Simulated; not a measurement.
# Bands by layer and vacuum level of monolayer HoBrO, part 3 of 3

Aim: the bands that angle-resolved photoemission would see on monolayer HoBrO, and the vacuum level. Spin–orbit coupling is left out of the bands unless a step names it.

DFT, LDA+U, plane-wave PAW, default files, scalar-relativistic.

So far, gap on the k-mesh (eV): step 2 (the crystal that the slab is cut from) 2.95.

In doubt: a part-filled 4f shell, where there is one, can sit in one of many states, so energies may not be the lowest and differences between runs may mislead.

### 5. Before relaxation

The unrelaxed cell shows how much of the result comes from relaxation.

input.yaml

```yaml
crystal:
  lattice:
    - [3.8066852, 0.0, 0.0]
    - [0.0, 3.8066852, 0.0]
    - [0.0, 0.0, 20.5454435403]
  atoms:
    - { symbol: Br, position: [0.0, 0.5, 0.634955557] }
    - { symbol: Ho, position: [0.5, 0.0, 0.554470981], spin: 4.0 }
    - { symbol: O, position: [0.0, 0.0, 0.5] }
    - { symbol: O, position: [0.5, 0.5, 0.5] }
    - { symbol: Ho, position: [0.0, 0.5, 0.445529019], spin: 4.0 }
    - { symbol: Br, position: [0.5, 0.0, 0.365044443] }
magnetization:
  spin_polarized: true
kpoints:
  mp_grid: { grid: [8, 8, 1] }
scf:
  occupations: { method: fermi_dirac, width: 0.02 }
  n_extra_bands: 9
hamiltonian:
  xc: lda
  pseudopotentials: { kind: paw }
  hubbard: [{ species: Ho, l: f, u_eff: 6 }]
output:
  forces: true
  write_potential: true
  volumetric_format: []
  efg: { contact_densities: true }
  dos:
    projected: true
    de: 0.05
    e_range: [-30, 12]
    method: { smearing: { sigma: 0.12, scheme: gaussian } }
  eigenstates:
    kpoints:
      - [0.5, 0.5, 0.0]
      - [0.475, 0.475, 0.0]
      - [0.45, 0.45, 0.0]
      - [0.425, 0.425, 0.0]
      - [0.4, 0.4, 0.0]
      - [0.375, 0.375, 0.0]
      # [... 40 more points ...]
      - [0.5, 0.42857143, 0.0]
      - [0.5, 0.46428571, 0.0]
    e_range: [-8.0, 6.0]
    unfold:
      supercell_matrix: [[1, 0, 0], [0, 1, 0], [0, 0, 1]]
      layers:
        axis: 3
        edges: [0.170354, 0.44614, 0.44624, 0.55376, 0.55386, 0.829646]
```

Run with:

```console
$ dft run input.yaml --threads 4 --pin off --max-ram 8192MiB --backend cpu --events-out ev --progress --plain --runs-dir out
```

Elapsed: 43 s, on 4 threads of Arm Neoverse V2, shared host; peak memory 1.2 GiB.

Numbers from this step:

```yaml
free_energy: -28707.6531 eV
fermi_energy: 0.1008 eV
absolute_magnetization: 8.057 μB
site_moments: -0.005741, 3.924, -0.003227, -0.003227, 3.924, -0.005741 μB
symmetry_operations: 8
gap_on_the_k_mesh: 3.069 eV
share_of_occupied_states_in_no_projected_shell: 0.0031 of the occupied states in the window
ionisation_potential_upper_face: 7.473 eV
upper_vacuum_level_less_the_lowest_empty_level_kohn_sham_affinity: 4.404 eV
ionisation_potential_lower_face: 7.473 eV
```

A(k,E), total, spin up over k along the path and E. Zero: valence-band maximum.

Values in eV⁻¹, 12 rows by 16 columns, each cell a mean:
```
2.6 2.1 1.7 1.9 2.6 1.6 0.9 1.1 2.2 2.4 2.6 2.0 2.5 2.6 2.6 2.6
1.9 1.6 1.6 1.8 1.9 2.6 2.2 2.5 2.4 1.8 1.9 2.2 2.2 1.9 1.5 1.9
0.1 0.1 0.1 0.1 0.1 0.3 1.3 0.6 0.1 0.0 0.0 0.0 0.0 0.1 0.1 0.1
0.0 0.0 0.0 0.0 0.0 0.0 0.0 0.0 0.0 0.0 0.0 0.0 0.0 0.0 0.0 0.0
0.0 0.0 0.0 0.0 0.0 0.0 0.0 0.0 0.0 0.0 0.0 0.0 0.0 0.0 0.0 0.0
0.1 0.1 0.1 0.1 0.1 0.1 0.2 0.2 0.1 0.1 0.1 0.1 0.1 0.1 0.1 0.1
3.1 3.0 2.8 2.7 3.2 4.4 4.8 4.9 3.9 3.4 3.5 3.5 3.2 2.2 2.9 3.0
3.0 3.1 3.8 4.0 3.4 2.8 2.5 2.8 3.6 3.1 2.0 2.1 3.2 4.7 4.2 2.9
3.5 3.2 2.9 3.4 2.5 1.3 1.0 1.0 1.7 3.1 4.7 5.0 2.6 1.9 2.6 3.5
2.0 1.8 1.6 1.3 1.9 2.6 2.6 2.5 2.0 1.3 0.9 0.8 1.5 1.8 1.8 2.0
0.3 0.3 0.3 0.3 0.3 0.3 0.3 0.3 0.3 0.3 0.3 0.3 0.3 0.3 0.3 0.3
6.7 6.9 7.1 7.0 7.1 7.5 7.5 7.6 7.4 6.9 6.7 6.6 6.5 6.6 6.7 6.7
```
Columns: k along the path (Å⁻¹) from 0 to 2.82; rows upwards: E (eV) from -6.16 to 6.62.

Peaks of A(k,E) at the labelled points: for each region the eleven nearest the zero at most, each over 6 % of that point's highest, and the highest may be left out; weight and spread sum the levels within three half widths or 0.3 eV, so near peaks share levels. Peaks of the spectral function, the first 40 of 99 rows:

```csv
point,weight on,E (eV),A (1/eV),weight near the peak,rms spread of levels (eV)
M,total,-3.82,9.253,4,0.15
M,total,-3.72,12.84,4,0.152
M,total,-3.4,12.62,5,0.191
M,total,-3.18,13.99,6,0.179
M,total,-2.9,7.404,3,0.116
M,total,-2.08,28.86,8,0.058
M,total,-1.1,15.72,7,0.1
M,total,-0.96,18.77,8,0.11
M,total,-0.86,21.83,8,0.11
M,total,-0.52,19.73,5,0.122
M,total,3.28,33.39,8,0.045
M,top,-3.72,1.439,0.539,0.167
M,top,-3.4,3.067,1.138,0.162
M,top,-3.18,3.703,1.529,0.176
M,top,-2.9,1.869,0.77,0.115
M,top,-2.08,13.71,3.749,0.058
M,top,-0.96,1.676,0.493,0.089
M,top,-0.88,1.584,0.493,0.089
M,top,-0.52,8.071,1.79,0.077
M,top,3.28,8.687,2.086,0.045
M,top,4.94,5.057,1.557,0.123
M,top,5.18,5.275,1.557,0.123
M,middle,-3.82,7.443,3.2,0.149
M,middle,-3.72,9.953,2.914,0.137
M,middle,-3.4,6.428,2.704,0.204
M,middle,-3.18,6.523,2.922,0.182
M,middle,-2.9,3.66,1.454,0.117
M,middle,-2.18,2.157,0.5,0.055
M,middle,-1.1,14.49,6.206,0.103
M,middle,-0.96,15.41,7.009,0.112
M,middle,-0.86,18.73,7.009,0.112
M,middle,-0.52,3.587,1.418,0.148
M,middle,3.28,15.92,3.806,0.045
Γ,total,-3.42,10.79,8,0.124
Γ,total,-3.2,26.38,7,0.091
Γ,total,-2.8,17.99,4,0.048
Γ,total,-1.34,14.32,5,0.122
Γ,total,-1.22,9.888,6,0.143
Γ,total,-1.06,14.88,6,0.143
Γ,total,-0.98,9.758,4,0.09
```

Simulated valence spectra by photon energy, shown to 13 eV, since a deeper line would dwarf them at some energies; the 100 % can be that line's tail at the edge; this run's widths, added to any smearing of the DOS itself: Gaussian 0.15 eV, Lorentzian 0.1 eV. Table of intensity by binding energy, zero at the valence-band maximum; values in % of the maximum within 13 eV:

| binding energy (eV) | 21.2 eV | 40.8 eV | 1486.7 eV | 8047.8 eV | 9251.7 eV |
| --- | --- | --- | --- | --- | --- |
| -1.0 | 0.708 | 0.786 | 0.156 | 0.158 | 0.138 |
| -0.5 | 1.66 | 1.75 | 0.308 | 0.348 | 0.304 |
| 0.0 | 20.4 | 19.7 | 3.05 | 4.02 | 3.51 |
| 0.5 | 96.4 | 96.5 | 14.3 | 19.0 | 16.6 |
| 1.0 | 54.3 | 64.1 | 8.19 | 10.2 | 8.91 |
| 1.5 | 43.8 | 45.3 | 7.07 | 9.30 | 8.19 |
| 2.0 | 30.3 | 36.7 | 5.41 | 6.40 | 5.63 |
| 2.5 | 32.3 | 52.7 | 8.83 | 6.66 | 5.77 |
| 3.0 | 21.6 | 45.4 | 20.7 | 6.96 | 5.68 |
| 3.5 | 15.3 | 41.1 | 28.2 | 7.25 | 5.72 |
| 4.0 | 5.39 | 12.0 | 4.24 | 1.70 | 1.44 |
| 4.5 | 0.626 | 1.51 | 1.13 | 0.322 | 0.259 |
| 5.0 | 0.462 | 1.88 | 2.62 | 0.554 | 0.421 |
| 5.5 | 4.77 | 38.7 | 69.8 | 12.9 | 9.48 |
| 6.0 | 1.53 | 12.1 | 21.6 | 4.05 | 2.99 |
| 6.5 | 2.61 | 21.3 | 38.2 | 7.07 | 5.20 |
| 7.0 | 0.200 | 1.08 | 1.71 | 0.366 | 0.281 |
| 7.5 | 0.114 | 0.460 | 0.628 | 0.169 | 0.137 |
| 8.0 | 0.0838 | 0.290 | 0.345 | 0.122 | 0.104 |
| 8.5 | 0.0668 | 0.215 | 0.226 | 0.107 | 0.0949 |
| 9.0 | 0.0554 | 0.175 | 0.165 | 0.106 | 0.0972 |
| 9.5 | 0.0471 | 0.153 | 0.131 | 0.115 | 0.108 |
| 10.0 | 0.0408 | 0.142 | 0.112 | 0.136 | 0.130 |
| 10.5 | 0.0357 | 0.141 | 0.105 | 0.174 | 0.169 |
| 11.0 | 0.0316 | 0.153 | 0.109 | 0.249 | 0.245 |
| 11.5 | - | 0.193 | 0.138 | 0.421 | 0.417 |
| 12.0 | - | 0.332 | 0.250 | 0.973 | 0.969 |
| 12.5 | - | 2.00 | 1.63 | 7.49 | 7.49 |

Maxima picked by a test of local sharpness, so broad peaks and shoulders can be missing; peaks within 0.45 eV of a curve's cut are left out. Valence peaks, by row, the first 40 of 48 rows:

```csv
photon energy (eV),binding energy (eV),height (% of the maximum within 13 eV),main shell,its share (%)
21.2,6.313,6.559,Ho 4f,87.82
21.2,5.563,5.269,Ho 4f,83.97
21.2,2.613,34.76,Br 4p,43.57
21.2,1.113,59.68,Br 4p,73.67
21.2,0.4632,100,Br 4p,86.05
40.8,22.61,61.26,Ho 5p,96.84
40.8,21.91,159.2,Ho 5p,98.56
40.8,20.76,138.2,Ho 5p,98.59
40.8,15.26,13.77,O 2s,78.19
40.8,12.91,25.48,Br 4s,82.76
40.8,6.313,55.11,Ho 4f,96.67
40.8,5.563,42.69,Ho 4f,95.86
40.8,3.263,56.27,Ho 4f,43.76
40.8,2.663,61.56,O 2p,65.64
40.8,1.113,72.2,O 2p,49.42
40.8,0.4632,100,Br 4p,63.94
1487,22.61,12.62,Ho 5p,94.48
1487,21.91,31.87,Ho 5p,98.96
1487,20.76,27.52,Ho 5p,99.56
1487,15.31,6.706,O 2s,86.28
1487,12.91,21.25,Br 4s,95.11
1487,6.313,100,Ho 4f,99.86
1487,5.563,76.8,Ho 4f,99.87
1487,3.313,47.96,Ho 4f,96.68
1487,1.113,8.933,Br 4p,75.22
1487,0.4632,14.81,Br 4p,88.84
8048,22.61,66.96,Ho 5p,98.45
8048,21.91,174.8,Ho 5p,99.71
8048,20.76,151.7,Ho 5p,99.86
8048,15.31,9.508,O 2s,81.64
8048,12.91,100,Br 4s,98.16
8048,6.313,18.47,Ho 4f,98.58
8048,5.563,14.19,Ho 4f,98.57
8048,3.263,11.17,Ho 4f,75.32
8048,2.663,7.237,Br 4p,42.93
8048,1.113,11.08,Br 4p,85.38
8048,0.4632,19.7,Br 4p,94.04
9252,22.61,65.38,Ho 5p,98.55
9252,21.91,170.9,Ho 5p,99.73
9252,20.76,148.2,Ho 5p,99.87
```

The planar mean, electrostatic potential oscillates, so the rows of the table below give means over windows of 1.28 Å about each position, cut where the curve ends. Its maxima inside the range that stand out by 2 % of the span (Å: eV): 8.3: -1.68, 9.6: -5.17, 11.0: -5.17, 12.3: -1.68. Its minima: 7.6: -6.01, 9.1: -7.07, 10.3: -6.76, 11.4: -7.07, 13.0: -6.01.

From the valence-band maximum. The planar mean, electrostatic potential by z; means over each step:

```
z (Å)  planar mean, electrostatic potential (eV)
 0.64                                       7.47
 1.92                                       7.47
 3.20                                       7.47
 4.48                                       7.47
 5.76                                       7.16
 7.04                                     -0.629
 8.32                                      -3.90
 9.60                                      -6.15
10.88                                      -6.14
12.16                                      -3.96
13.44                                      -1.22
14.72                                       7.09
16.00                                       7.47
17.28                                       7.47
18.56                                       7.47
19.84                                       7.47
```

Spectra as before, but with a recipe of its own (widths, and in some runs the light), which changes peak heights and what is resolved: Gaussian 0.15 eV, Lorentzian 0.1 eV plus 0 times the binding energy, linear light, analyser at 10°, emission 75° from the normal, Fermi edge at 300 K; some photon energies differ too.

The two runs compared:

| quantity | this run | base run | difference |
| --- | --- | --- | --- |
| ionisation potential, upper face (eV) | 7.473 | 7.2556 | 0.217 |
| upper vacuum level less the lowest empty level (Kohn–Sham affinity) (eV) | 4.4037 | 4.0177 | 0.386 |
| gap on the k-mesh (eV) | 3.0693 | 3.2378 | -0.169 |

One result that differs is the upper vacuum level less the lowest empty level (Kohn–Sham affinity), 4.40 eV against 4.02 eV.

### 6. Summary of results

```yaml
ionisation_potential: 7.26 eV
electron_affinity_kohn_sham: 4.02 eV
```

The valence top of monolayer HoBrO lies 7.26 eV below the vacuum and the lowest empty level 4.02 eV. The scalar-relativistic gap is 0.29 eV wider than in the crystal as given, the usual direction, since the bands that disperse along the stacking narrow in few sheets; relaxation of the sheet may add to it. At 21.2 eV the valence spectrum has its highest listed peaks within 10.8 eV at 0.6 eV (Br 4p), 1.2 eV (Br 4p), 1.8 eV (Br 4p), 2.7 eV (mixed, O 2p leading) and 3.3 eV (O 2p). At 1486.7 eV the valence spectrum has its highest listed peaks within 13 eV at 3.0 eV (Ho 4f), 5.3 eV (Ho 4f) and 6.1 eV (Ho 4f). The shell named is the one with most of the intensity, cross sections included, not always the one with most states there. With the starting cell and positions, the ionisation potential moves from 7.26 to 7.47 eV. The state is magnetic, reached from one typed start. The structure comes from a computed Materials Project entry, not from a measurement. Band theory can't give the multiplets or the screened and unscreened peaks that open f shells show in photoemission, so the f part is a rough guide. Spin–orbit coupling is left out, which matters for the heavy atoms here. The affinity uses the Kohn–Sham gap, which is too small, so the true affinity is lower and the true ionisation potential usually higher.

[Logs are printed without paths, hosts, clocks, repeated set-up lines and the standing remarks that a program may print on its own settings, such as how far it seeks lower states.]

[Hosts, paths, dates, database ids (printed as entryN), source tags and the programs' standing remarks are cut or masked in the printed files.]

[Maps of the electrostatic potential energy from the program leave out the sawtooth potential of an applied field or a dipole correction, so their vacuum need not be flat; work functions include it.]
